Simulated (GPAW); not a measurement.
# Energy-loss spectra of HfS2 at finite momentum

What would EELS show for HfS2 at finite q?

Program: GPAW 26.7.0. Level of theory: DFT, LDA, plane-wave PAW (GPAW data sets), scalar-relativistic, RPA, finite momentum transfer. Results are calculated unless marked as measured.

This is a report of a sequence of runs, with most program output left out.

### 1. Set-up

Symmetry: P-3m1, No. 164, trigonal system. Conventional cell: a = 3.640 Å, b = 3.640 Å, c = 6.056 Å, α = 90.00°, β = 90.00°, γ = 120.00°. Nearest to Hf lie 6 S at 2.54 Å. Nearest to S lie 3 Hf at 2.54 Å. Farther neighbours and most contacts between anions are not listed.

### 2. Ground state

The self-consistent density comes first; it also tells whether there is a gap, which decides the occupations and the need for a Drude term.

This step: DFT, LDA, plane-wave PAW (GPAW data sets), scalar-relativistic, ground state (GPAW 26.7.0).

gs.py reads:

```python
from ase import Atoms
from ase.dft.bandgap import bandgap
from gpaw import GPAW, PW, FermiDirac

atoms = Atoms(['Hf', 'S', 'S'],
              cell=[[3.639664179986, 0.000000000000, 0.000000000000],
                    [-1.819832089993, 3.152041641112, 0.000000000000],
                    [0.000000000000, 0.000000000000, 6.055562470000]],
              scaled_positions=[[0.000000000000, 0.000000000000, 0.000000000000],
                                [0.333333333333, 0.666666666667, 0.236047950000],
                                [0.666666666667, 0.333333333333, 0.763952050000]],
              pbc=[True, True, True])
atoms.calc = GPAW(mode=PW(400), xc='LDA', kpts={'size': (9, 9, 4), 'gamma': True},
                  occupations=FermiDirac(0.05), maxiter=150, txt='gs.txt')
print('energy (eV)', atoms.get_potential_energy())
print('Fermi level (eV)', atoms.calc.get_fermi_level())
print('valence electrons', atoms.calc.get_number_of_electrons())
print('gap (eV)', bandgap(atoms.calc, output=None)[0])
print('direct gap (eV)', bandgap(atoms.calc, direct=True, output=None)[0])
atoms.calc.write('gs.gpw')
```

Started as:

```
$ OMP_NUM_THREADS=1 python gs.py
```

Wall time 20 s (1 thread of Arm Neoverse V1, shared host); peak memory 0.16 GiB.

Read-outs, printed or worked out from the files:

```
energy                 : -22.38 eV
Fermi energy           : 5.117 eV
gap on the k-mesh      : 1.058 eV
direct gap on the mesh : 1.835 eV
electrons              : 24
```

There is a gap, 1.06 eV on this mesh (points off the mesh can give less).

### 3. Bands for the response

At the fixed density, many empty bands are solved on the mesh of the response, since the spectrum sums over them.

This step: DFT, LDA, plane-wave PAW (GPAW data sets), scalar-relativistic, bands at fixed density (GPAW 26.7.0).

nscf.py reads:

```python
from ase.dft.bandgap import bandgap
from gpaw import GPAW, FermiDirac

calc = GPAW('gs.gpw').fixed_density(kpts={'size': (12, 12, 8), 'gamma': True}, nbands=52, convergence={'bands': 46},
                                    occupations=FermiDirac(0.001), txt='nscf.txt')
print('gap (eV)', bandgap(calc, output=None)[0])
print('direct gap (eV)', bandgap(calc, direct=True, output=None)[0])
print('top band over the Fermi level (eV)', min(calc.get_eigenvalues(kpt=k)[45] for k in range(len(calc.get_ibz_k_points()))) - calc.get_fermi_level())
calc.write('full.gpw', mode='all')
```

Started as:

```
$ OMP_NUM_THREADS=1 python nscf.py
```

Run time: 3.4 min. Hardware: 1 thread; peak memory 0.32 GiB.

Read-outs, printed or worked out from the files:

- gap on the k-mesh: 1.040 eV
- direct gap on the mesh: 1.784 eV

### 4. Loss at finite momentum

The inverse dielectric function at finite momentum is what electrons and inelastic X-rays measure.

This step: DFT, LDA, plane-wave PAW (GPAW data sets), scalar-relativistic, RPA, finite momentum transfer (GPAW 26.7.0).

eels.py reads:

```python
import numpy as np
from gpaw.response.df import DielectricFunction

df = DielectricFunction('full.gpw', frequencies={'type': 'nonlinear', 'domega0': 0.03, 'omega2': 8},
                        ecut=80,
                        eta=0.1,
                        nbands=46,
                        txt='df.txt')
for i, q_c in enumerate([[0.0833333333, 0.0000000000, 0.0000000000], [0.2500000000, 0.0000000000, 0.0000000000], [0.5000000000, 0.0000000000, 0.0000000000]]):
    df.get_eels_spectrum(xc='RPA', q_c=np.array(q_c), filename=f'eels_{i}.csv')
```

Started as:

```
$ OMP_NUM_THREADS=1 python eels.py
```

Wall time 2.8 min (1 thread); peak memory 0.57 GiB.

This step gave:

* centre of weight of the strongest loss peak in the window: 20.20 eV

The momentum lies along (0.87, 0.50, 0.00); shown as far as the bands summed reach, 27 eV. The loss function −Im 1/ε(q,E) by energy loss; read off at these points:

| energy loss (eV) | q = 0.17 Å⁻¹ | q = 0.50 Å⁻¹ | q = 1.00 Å⁻¹ |
| --- | --- | --- | --- |
| 0.00 | 0 | 0 | 0 |
| 0.50 | 8.5e-4 | 7.0e-4 | 5.7e-4 |
| 1.00 | 0.00190 | 0.00167 | 0.00150 |
| 1.50 | 0.00414 | 0.00579 | 0.00619 |
| 2.00 | 0.0132 | 0.0150 | 0.0126 |
| 2.50 | 0.0321 | 0.0210 | 0.0198 |
| 3.00 | 0.0826 | 0.0374 | 0.0239 |
| 3.50 | 0.158 | 0.0608 | 0.0320 |
| 4.00 | 0.150 | 0.0993 | 0.0520 |
| 4.50 | 0.114 | 0.125 | 0.0793 |
| 5.00 | 0.0954 | 0.141 | 0.142 |
| 5.50 | 0.0991 | 0.121 | 0.109 |
| 6.00 | 0.101 | 0.112 | 0.106 |
| 6.50 | 0.131 | 0.142 | 0.129 |
| 7.00 | 0.141 | 0.146 | 0.159 |
| 7.50 | 0.171 | 0.136 | 0.162 |
| 8.00 | 0.196 | 0.154 | 0.166 |
| 8.50 | 0.219 | 0.183 | 0.166 |
| 9.00 | 0.241 | 0.211 | 0.192 |
| 9.50 | 0.269 | 0.267 | 0.242 |
| 10.00 | 0.269 | 0.304 | 0.238 |
| 10.50 | 0.294 | 0.340 | 0.282 |
| 11.00 | 0.412 | 0.416 | 0.272 |
| 11.50 | 0.575 | 0.472 | 0.274 |
| 12.00 | 0.699 | 0.520 | 0.310 |
| 12.50 | 0.711 | 0.536 | 0.331 |
| 13.00 | 0.721 | 0.555 | 0.342 |
| 13.50 | 0.680 | 0.627 | 0.439 |
| 14.00 | 0.736 | 0.701 | 0.500 |
| 14.50 | 0.842 | 0.796 | 0.651 |
| 15.00 | 0.855 | 0.927 | 0.655 |
| 15.50 | 0.829 | 0.803 | 0.612 |
| 16.00 | 0.998 | 0.944 | 0.526 |
| 16.50 | 1.10 | 0.926 | 0.503 |
| 17.00 | 1.34 | 1.07 | 0.540 |
| 17.50 | 1.40 | 1.18 | 0.590 |
| 18.00 | 1.57 | 1.19 | 0.634 |
| 18.50 | 1.83 | 1.25 | 0.685 |
| 19.00 | 1.93 | 1.34 | 0.819 |
| 19.50 | 2.01 | 1.59 | 0.987 |
| 19.81 | 2.12 | 1.81 | 1.08 |
| 19.94 | 2.09 | 1.81 | 1.08 |
| 20.00 | 2.08 | 1.80 | 1.09 |
| 20.50 | 2.09 | 1.80 | 1.04 |
| 21.00 | 1.94 | 1.78 | 1.11 |
| 21.50 | 1.93 | 1.72 | 1.25 |
| 22.00 | 1.90 | 1.80 | 1.22 |
| 22.50 | 1.78 | 1.68 | 1.24 |
| 23.00 | 1.31 | 1.55 | 1.25 |
| 23.50 | 1.15 | 1.43 | 1.32 |
| 23.74 | 1.01 | 1.30 | 1.37 |
| 24.00 | 0.866 | 1.15 | 1.32 |
| 24.50 | 0.710 | 1.02 | 1.26 |
| 25.00 | 0.624 | 0.873 | 1.28 |
| 25.50 | 0.534 | 0.721 | 1.14 |
| 26.00 | 0.498 | 0.662 | 1.11 |
| 26.50 | 0.458 | 0.594 | 1.05 |

The loss function −Im 1/ε(q,E) (q = 0.17 Å⁻¹) has its highest peak at 19.8 eV.

### 5. What came out

| Quantity | Value |
| --- | --- |
| centre of weight of the strongest loss peak in the window (loss at finite momentum, q = 0.17 per Å) | 20.2 eV |

In words: At q = 0.17 Å⁻¹ the loss function has distinct maxima near 3.8 eV, 14.7 eV, 18.8 eV and 19.8 eV. Heights and fine structure depend on the k-mesh and the broadening typed. Spin-orbit coupling is left out although heavy atoms are present. The window ends at 27 eV, and stronger loss can lie above it. Excitons are missing, and the LDA gap sets the onset of loss too low as a rule.

[Machine, clock and banner lines and Python warnings are left out of the logs.]

[Logs are printed without paths, hosts, clocks, repeated set-up lines and the standing remarks that a program may print on its own settings, such as how far it seeks lower states.]

[Hosts, paths, dates, database ids (printed as entryN), source tags and the programs' standing remarks are cut or masked in the printed files.]
